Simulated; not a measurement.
# The substitutional impurity Cl_O in SnO2 (P4_2/mnm) at charge −1, part 2 of 2

How does the lattice of SnO2 (P4_2/mnm) respond to Cl_O at charge −1, and which states lie at the filling edge? The model is a cell of 72 host atoms with 1 O taken out and 1 Cl put in.

Plane-wave PAW DFT, r2SCAN; relaxation and single points of a defect supercell at fixed charge in a uniform background.

So far: The starting structure; Relaxation, r2SCAN.

## Step 3: Levels and charges at this geometry

Level of this step: plane-wave PAW DFT, r2SCAN; single point of a charged defect supercell on the structure relaxed with r2SCAN; PAW set soft_1.

Defect states can disperse in a cell of this size, so the energy is taken again at a 2×2×2 shifted mesh, on the relaxed structure. This run also reports how far each state near the gap is spread.

The sampling is now a 2×2×2 shifted mesh.

qm1.point/input.yaml reads:

```yaml
crystal:
  checkpoint: "../qm1.relax.run"
  host: checkpoint
total_charge: -1
basis:
  ecutwfc: 500
  xc_grid: 2
hamiltonian:
  xc: r2scan
  pseudopotentials: { kind: paw, paw: { folder: soft_1 } }
kpoints:
  mp_grid: { grid: [2, 2, 2], shift: [0.5, 0.5, 0.5] }
scf:
  occupations: { method: fermi_dirac, width: 0.01 }
  max_iter: 100
output:
  forces: true
  eigenvalues: true
  charged_corrections:
    epsilon: [4.6, 4.6, 4.91]
    static_epsilon: [13.48, 13.48, 10.42]
    defect_position: [0.402971, 0.597029, 0.5]
  eigenstates: { localisation: true }
  populations: true
  band_densities: [{ bands: [v1, v1] }, { bands: [c1, c1] }]
  write_density: true
  write_potential: true
  volumetric_format: npy
checkpoint:
  read: "../qm1.relax.run"
  write: "../qm1.point.run"
  compress: false
  write_wavefunctions: false
  write_every: 100000
```

Command:

```console
dft run input.yaml --threads 4 --pin off --max-ram 15073MiB --backend cpu --events-out ev --progress --plain --runs-dir out
```

Numbers of over 12 decimals in the logs are rounded to 6 here.

The program printed:

```text
[...]
crystal.checkpoint: the structure is that of <dir>, a `relax` run, at its step 6: its result, under r2scan at a charge of -1 e; 72 atoms read, 0 with a starting moment; crystal.structure_sha256 for this input is
[...]
Crystal: 72 atoms, lattice volume = 869.415 Å³
Basis set: ecut = 500 eV, 22119 PW (Γ), exchange–correlation on 144×144×144 points (8 copies of the dense FFT grid, shifted against one another)
Bands: 385, of which v1, the nominal top of the filled ones, is band 313 counted from 1 (312 counted from 0)
Symmetry: 1 space group operations
[...]
k-points: 4 of 8 (time reversal used)
[...]
Stability of the state it starts from, as read at its close in the unpolarized treatment: not read negative (Ritz values of 1 − χ₀K, real part plus size of imaginary part, from 0.99 to 1.2, by its mixing steps under no symmetry)
[...]
SCF iter   7: F=-172731.851963 eV  HF=-172731.851963 eV  |F-HF|=2.33e-10  |Δ(HF+E_count)|=   2.12e-8  Δρ=7.83e-7  dr2=4.67e-9  dr2_τ=4.09e-10  ethr=1.60e-11  ⟨swp⟩=9.5  Hψ=9397  notcnv=0
SCF 1 converged in 7 iterations: F = -172731.851963 eV  dr2 = 4.67e-9
[...]
SCF converged after 7 iterations
Free energy (F): -172731.851963 eV
[...]
Internal energy: -172731.851963 eV  (E = F + TS)
E sigma→0 (E₀):  -172731.851963 eV
Fermi energy:    12.681734 eV
[...]
--- Forces (eV/Å), atoms counted from 1 ---
  atom   1  Sn     0.00214861    -0.00043460     0.00061245
  atom   2  Sn    -0.00022669    -0.00159006    -0.00149296
  [... 9 atoms left out ...]
  atom  12  O     -0.00895949    -0.01844411    -0.04953104
  [... 5 atoms left out ...]
  atom  18  O     -0.01568235    -0.00156892    -0.04693191
  [... 6 atoms left out ...]
  atom  25  Sn     0.00411922    -0.00396115     0.00193466
  [... 2 atoms left out ...]
  atom  28  Cl    -0.01936867     0.01596441    -0.00836240
  [... 6 atoms left out ...]
  atom  35  O      0.00667626     0.01222459     0.03937003
  [... 9 atoms left out ...]
  atom  45  O      0.01551942    -0.02055240    -0.00351693
  [... 16 atoms left out ...]
  atom  62  Sn    -0.00374929    -0.01473821    -0.01533312
  [... 2 atoms left out ...]
  atom  65  O      0.00447286     0.01566686     0.04654098
  [... 2 atoms left out ...]
  atom  68  Sn     0.01192721     0.00865129     0.01161641
  [... 2 atoms left out ...]
  atom  71  O      0.01890802     0.00859256     0.04530257
  [... 1 atom left out ...]
  max |Σ_I F_I| component: 2.32e-3 eV/Å
[...]
F Makov-Payne    = n/a  (the rows are of the electrons' constant alone; dft place-levels tells what screens the charge)
[...]
--- Band table (eV) ---
[...]
[... further k-points left out ...]
--- Löwdin populations: 72 sites ---
  site symbol       q [e]
     0     Sn     12.1907
     1     Sn     12.1737
  [... 9 atoms left out ...]
    11      O      6.8727
  [... 5 atoms left out ...]
    17      O      6.8727
  [... 6 atoms left out ...]
    24     Sn     12.2549
  [... 2 atoms left out ...]
    27     Cl      7.1199
  [... 6 atoms left out ...]
    34      O      6.8724
  [... 9 atoms left out ...]
    44      O      6.8613
  [... 16 atoms left out ...]
    61     Sn     12.2627
  [... 2 atoms left out ...]
    64      O      6.8730
  [... 2 atoms left out ...]
    67     Sn     12.2628
  [... 2 atoms left out ...]
    70      O      6.8730
  [... 1 atom left out ...]
  spilling = 0.005096 (of n_electrons = 626.000000)
--- Band densities, each state counted as filled ---
  window                                       electrons  max residual (eV)  cut levels
  bands: [v1, v1]                               2.000000             3.5e-9           0
  bands: [c1, c1]                               2.000000             2.0e-4           0
```

Run time: 4.2 min. Hardware: 4 threads of Intel Xeon Platinum 8259CL at 2.50GHz (Skylake/Cascade Lake), shared host; peak memory 7.3 GiB; 15 min of CPU time.

The column dr2 measures how far the density is from self-consistency, as an energy; F and HF (Harris–Foulkes) agree once it is small.

Under r2SCAN at a 2×2×2 shifted mesh the largest force component on this structure is 0.05 eV/Å.

States next to the filling edge at the first k-point, on the run's own zero (eigenstates.tsv). The participation number counts the atoms that a state is spread over, of 72; bands count from 0.

```
spin  band  energy (eV)  occupation  participation  largest share on  share
both   307        8.517        2.00           34.0               O15   0.05
both   308        8.603        2.00           32.9               O57   0.06
both   309        8.617        2.00           29.8               O70   0.08
both   310        8.631        2.00           25.3               O16   0.08
both   311        8.933        2.00           44.0               O58   0.03
both   312       11.936        2.00           68.6              Sn25   0.02
both   313       13.432        0.00           45.5              Sn62   0.06
both   314       13.514        0.00           49.7              Sn25   0.04
both   315       13.648        0.00           63.9              Sn68   0.03
both   316       14.184        0.00           56.4              Sn25   0.04
both   317       14.338        0.00           26.0              Sn62   0.10
```

Under r2SCAN at the first k-point of a 2×2×2 shifted mesh, the highest filled state is spread over 69 of 72 atoms, and the lowest empty one, 1.50 eV above it, is spread over 45 of 72 atoms.

Löwdin populations of the atoms near the centre, and their excess over far atoms of the same element, which can also hold differences between inequivalent host sites (the log counts sites from 0):

```
atom  distance from the centre (Å)  electrons  excess
Cl28                          0.09      7.120       -
Sn68                          2.35     12.263   0.082
Sn62                          2.35     12.263   0.082
Sn25                          2.44     12.255   0.074
 O45                          2.65      6.861  -0.011
 O12                          2.93      6.873   0.001
 O18                          2.94      6.873   0.001
 O71                          2.94      6.873   0.001
```

Smooth density of the highest filled band in the ab plane at fractional z = 0.500, through the centre, with atoms of Sn and O and Cl within 0.45 Å of it.

Ten even steps from '_' (-0.42 × 1e-2 Å⁻³) to '@' (3.57 × 1e-2 Å⁻³), each cell a mean:
```
..::--::........................::....................
..++%%++....................::**%%==..................
..--**==....::::::..........::++##==..................
............::::::::..........::::....::::::::........
........::____..--::................::::..::::::......
......::::____..--::..............::::..____::::......
......::::::::----::..............::::..__..::::......
........::::----::....::::........::::::::::::........
......................----............::::....::====..
..................::--::--....................==@@%%::
..................--==--::....................::==--..
......................................................
....::::........................::....................
..--%%**::..................::##@@==..................
..--##**::..................::**%%==..................
....::::..::::::::::..........::::....::::::::........
........::::....::::................::::....::........
........::::____..::::............::::..____::::......
........::::____::::..............::::..__..::........
........::::::::::..................::::::::..........
..........::::::....--==::....................--==--..
..................::##@@==....................==%%**..
....................==++::....................::----..
......................................................
```
Columns run along a (9.5 Å), rows up along b (9.5 Å). Atoms in or near the plane, at fractional coordinates: Sn at (0.25, 0.25), O at (0.10, 0.41), O at (0.40, 0.10), Sn at (0.22, 0.78), O at (0.08, 0.92), Cl at (0.40, 0.61), Sn at (0.75, 0.25), O at (0.60, 0.40), O at (0.90, 0.10), Sn at (0.75, 0.75), O at (0.59, 0.90), O at (0.90, 0.60).

Smooth density of the lowest empty band in the ab plane at fractional z = 0.500, through the centre, with atoms of Sn and O and Cl within 0.45 Å of it.

Ten even steps from '0' (-0.30 × 1e-2 Å⁻³) to '9' (7.89 × 1e-2 Å⁻³), each cell a mean:
```
022100000000000000000000000
155200000000000111000000000
013200111000000133000000000
000000111100000011001100000
000000001100000000000000000
000110012100000000100000000
000111122100000000100000000
000011221101100000110000000
000000100002210000000002310
000000000111210000000002321
000000000232100000000000110
000000000010000000000000000
000000000000000121000000000
001110000000001892000000000
002410000000001562000000000
001100010000000111001100000
000000000000000000000010000
000000000000000000000000000
000010000000000000000000000
000000000000000000100000000
000000000132000000000001210
000000000133100000000002440
000000000012100000000001210
000000000000000000000000000
```
Columns run along a (9.5 Å), rows up along b (9.5 Å). Atoms in or near the plane, at fractional coordinates: Sn at (0.25, 0.25), O at (0.10, 0.41), O at (0.40, 0.10), Sn at (0.22, 0.78), O at (0.08, 0.92), Cl at (0.40, 0.61), Sn at (0.75, 0.25), O at (0.60, 0.40), O at (0.90, 0.10), Sn at (0.75, 0.75), O at (0.59, 0.90), O at (0.90, 0.60).

Valence density in the ab plane at fractional z = 0.500, through the centre, with atoms of Sn and O and Cl within 0.45 Å of it. It is the smooth field of the valence electrons, not physical close to the nuclei.

Ten even steps from '0' (0 e/Å³) to '9' (11 e/Å³), each cell a mean:
```
012100000000000110000000000
146410000000001352000000000
034200000000001463000000000
001002210000000121000000000
000027841000000000034300000
000027951000000000169710000
000002320000000000157510000
000000000011000000012100000
000000000111100000000002430
000000000100100000000003641
000000000111100000000001320
000000000000000000000000000
001100000000000010000000000
025510000000000353000000000
025510000000001463100000000
001100000000000121000000000
000001441000000000024300000
000004994000000000169720000
000003673000000000157510000
000000110000000000012100100
000000000133100000000002430
000000000156200000000014641
000000000022100000000001210
000000000000000000000000000
```
Columns run along a (9.5 Å), rows up along b (9.5 Å). Atoms in or near the plane, at fractional coordinates: Sn at (0.25, 0.25), O at (0.10, 0.41), O at (0.40, 0.10), Sn at (0.22, 0.78), O at (0.08, 0.92), Cl at (0.40, 0.61), Sn at (0.75, 0.25), O at (0.60, 0.40), O at (0.90, 0.10), Sn at (0.75, 0.75), O at (0.59, 0.90), O at (0.90, 0.60).

From the caveats of place-levels on the r2SCAN run of this state at a 2×2×2 shifted mesh, each cut to its opening words:

- charge −1: it parts from the run at its places by a charge that spreads by about 4 Å along one vector (1.6 Å or more is wide), by its potential at epsilon [4.6, 4.6, [...]
- charge −1: a band-filling correction moves a carrier to the host's band edge, which changes its energy by -1.947 eV
- charge −1: its displacements don't fall off away from the defect: farther atoms stand 0.065 Å off the host's places

## Step 4: Results

| Quantity | Value |
| --- | --- |
| charge | −1 |
| total moment | none, the run has no spin polarisation |
| energy gained in the first finished relaxation of this state as set up | 7.48 eV, from the randomly displaced start |
| largest displacement from the ideal sites | 0.37 Å |
| neighbours of Cl28 | Sn 2.35, Sn 2.41, Sn 2.41, O 2.74, O 2.91, O 2.91, O 2.93, O 2.93, O 2.96, O 2.97 Å |
| move of Cl28 off its site | 0.09 Å |
| highest filled state at the first k-point | spread over 69 of 72 atoms |
| lowest empty state at the first k-point | 1.50 eV above it, spread over 45 of 72 atoms |

In words: At charge −1 the cell relaxes by 7.48 eV from its start (a figure that depends in part on that start) in its first finished relaxation; after the last one (r2SCAN) atoms stand up to 0.37 Å from the ideal sites; at the first k-point the highest filled state is spread over 69 of 72 atoms and the lowest empty one lies 1.50 eV above it. place-levels (r2SCAN) holds charge −1 at 0 μB, and puts (0/−1) at 1.80 eV (with band filling) (no change of the lowest state) above the valence top, with a gap of 1.80 eV. The energy fell by 7.485 eV from the randomly displaced start; against the sites as typed, Sn25 ends farthest off, by 0.37 Å, once the mean shift is taken out. Against a neutral run at the same places, place-levels reads the difference in charge as wide (4.03 Å where it is widest against the cell, wide from 1.65 Å); the carrier so read can be that of either run. Under r2SCAN at a 2×2×2 shifted mesh, the place-levels run that reads this state adds a band-filling term of -1.95 eV, which it does where it finds carriers beyond a band edge of the host. Limits: r2SCAN makes the gap too small and tends to spread out bound carriers; spin–orbit coupling, which can matter with heavy atoms, is left out.

[Logs are printed without paths, hosts, clocks, repeated set-up lines and the standing remarks that a program may print on its own settings, such as how far it seeks lower states.]

[Hosts, paths, dates, database ids (printed as entryN), source tags and the programs' standing remarks are cut or masked in the printed files.]

[A defect's name tells the site on which it was built; relaxed atoms can leave that site.]

[For some hosts the program warned that the k-mesh of the response run may be too coarse for force constants and the static dielectric constant; such warnings are not shown here.]
